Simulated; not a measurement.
# P (Cmce, 4 atoms in the cell): optical mode 8 Ag against strain, fitted and tested on a withheld row

System: P (Cmce, 4 atoms in the cell), 4 P in the cell. From the study “P (Cmce, 4 atoms in the cell) under biaxial strain in the (001) plane, that of a and b”.

Method: DFT PBE+D3(BJ), scalar-relativistic, plane waves, PAW; PAW set soft_1. Settings shared by all rows: cutoff 420 eV. These are harmonic frequencies at zero temperature: anharmonic shifts, linewidths and thermal expansion are left out. Only the zone centre was solved, so an instability at another wavevector cannot show here.

Optical modes are counted from below at rest and tracked from member to member by their patterns, and modes that stay within 0.3 cm⁻¹ of each other stand once; labels, where given, are those at rest; imaginary frequencies occur in the series; the edges not held and the atoms are relaxed in each cell; all runs use 16×16×12 k points and Methfessel-Paxton smearing of 0.2 eV.

The table, with one value held back:

```csv
strain (%),optical mode 8 Ag (cm⁻¹)
-4,467.43
-3,463.86
-2,459.71
-1,454.16
0,447.72
1,?
2,434.63
3,427.27
4,418.95
```

Fit the rows given and predict the optical mode 8 Ag at strain = 1 %.

**Law.** A mode that keeps its pattern shifts smoothly with strain, linearly at first; a cubic holds the slope and its change. In symbols, ω = c0 + c1 x + c2 x² + c3 x³, x in %, with optical mode 8 Ag in cm⁻¹.

**Fit.** Least squares on 8 rows gives c0 = 448.175, c1 = -6.2689, c2 = -0.30386 and c3 = 0.013757.

```csv
strain (%),computed,fit,computed − fit
-4,467.43,467.508,-0.078
-3,463.86,463.876,-0.016
-2,459.71,459.387,0.323
-1,454.16,454.126,0.034
0,447.72,448.175,-0.455
2,434.63,434.532,0.098
3,427.27,427.005,0.265
4,418.95,419.118,-0.168
```

At zero strain the mode shifts by -6.27 cm⁻¹, or -1.4 %, for each percent of strain.

**Prediction.** At strain = 1 % the law predicts 441.616 cm⁻¹. The computed value is 441.07 cm⁻¹, 0.546 below the prediction (0.1 % of it). The row lies between fitted rows, so this is an interpolation. The miss is 2.4 times the rms residual of the fit, 0.231.

Measured cost of this study's runs, whether or not they are used above (PBE+D3(BJ), P, 4 atoms, cutoff 420 eV), all on 8 threads of Arm Neoverse V1, shared host:

| run | k-mesh | runs | wall time |
| --- | --- | --- | --- |
| cell relaxation | 12×12×8 | 1 | 18 s |
| cell relaxation | 14×14×10 | 1 | 11 s |
| cell relaxation | 16×16×12 | 9 | 19 to 24 s each |
| DFPT phonons | 16×16×12 | 9 | 46 to 50 s each |

[Logs are printed without paths, hosts, clocks, repeated set-up lines and the standing remarks that a program may print on its own settings, such as how far it seeks lower states.]

[Hosts, paths, dates, database ids (printed as entryN), source tags and the programs' standing remarks are cut or masked in the printed files.]
